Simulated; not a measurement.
Below: the magnon branches of MnNi3, space group Pm-3m.

Method: PBEsol; plane-wave spin-polarised DFT, collinear, default PAW files, exchange couplings from one run's states. Settings: cutoff 420 eV, 12×12×12 k-mesh, Fermi-Dirac occupations, smearing width 0.1 eV, search for lower states off, 12×12×12 mesh for the sums, bands up to c70, PAW set soft 2, starting moments 3.2 0.5 0.5 0.5 μB. The run is spin-polarised, with a total moment of 4.72 μB a cell. The program's warnings: stability check not made. Functional: PBEsol. The state is ferromagnetic and need not be the lowest. Couplings at constrained moments. Moments collapse or turn in other orders of this system. The cell is a database entry; whether it is the phase that this substance takes at low temperature was not checked, so the results belong to this structure alone. The program's own search for lower states was off in the run that this rests on.

Adiabatic magnons with no anisotropy gap and no damping. Magnon branches along the path, in meV:

```csv
point,branch 1,branch 2,branch 3,branch 4
Γ,0.0,339.5,599.6,599.6
0.45 of the way,55.9,359.7,556.1,590.0
X,152.1,385.5,456.2,561.1
0.55 of the way,158.2,393.4,443.3,526.2
M,169.1,448.6,448.6,457.2
0.45 of the way,116.4,371.9,496.6,547.8
Γ,0.0,339.5,599.6,599.6
0.55 of the way,136.1,397.0,488.2,488.2
R,215.7,448.9,448.9,448.9
0.45 of the way,163.0,420.1,439.6,485.8
X,152.1,385.5,456.2,561.1
0.45 of the way,155.4,406.3,436.6,507.1
R,215.7,448.9,448.9,448.9
```

The magnon branches as a text plot (rows in meV):

```
  587.1 |*****               *******
  562.1 |  ** ****          ***     *                ****
  537.1 |         **      ***        *             **    **
  512.2 |    *      *    *            *           *        *
  487.2 |     *      * **  *           *         *          *
  462.2 |      ***    * ***             ***   ***     **     ****
  437.2 |         ******                 *************  *********
  412.2 |           **  *               *        **        **
  387.2 |     ******     **           **           ********
  362.3 |  ***             ****    ***
  337.3 |**                    ****
  312.3 |
  287.3 |
  262.3 |
  237.3 |
  212.4 |                                  ****                **
  187.4 |                                **    **            **
  162.4 |       **********              *        ************
  137.4 |     **          *            *
  112.4 |                  *          *
   87.4 |    *              *        *
   62.5 |   *                *      *
   37.5 |  *                  *    *
   12.5 |**                    ****
         Γ      X      M        Γ            R         X        R
```

**Question.** What are the main numbers here, and why do they look so?

Without anisotropy a common turn of all spins costs nothing, so the lowest branch starts at zero at Γ. It rises as q², as in a ferromagnet. The highest branch reaches 600 meV on this path, at Γ. No branch goes negative on this path.

Cost of the run (SCF, exchange couplings and bands, from a saved state, PBEsol, spin-polarised, MnNi3, 4 atoms, k-mesh 12×12×12, cutoff 420 eV): 31 min of wall time on 4 threads of Arm Neoverse V2, shared host. The earlier runs whose files it reads are not counted.

[Logs and program files are shortened in this print: banners, set-up blocks, solver, clock and traceback lines can be left out without a mark of their own.]

[Logs are printed without paths, hosts, clocks, repeated set-up lines and the standing remarks that a program may print on its own settings, such as how far it seeks lower states.]

[Hosts, paths, dates, database ids (printed as entryN), source tags and the programs' standing remarks are cut or masked in the printed files.]

[Where a cell is said to come from a database of computed structures, the database is the Materials Project.]
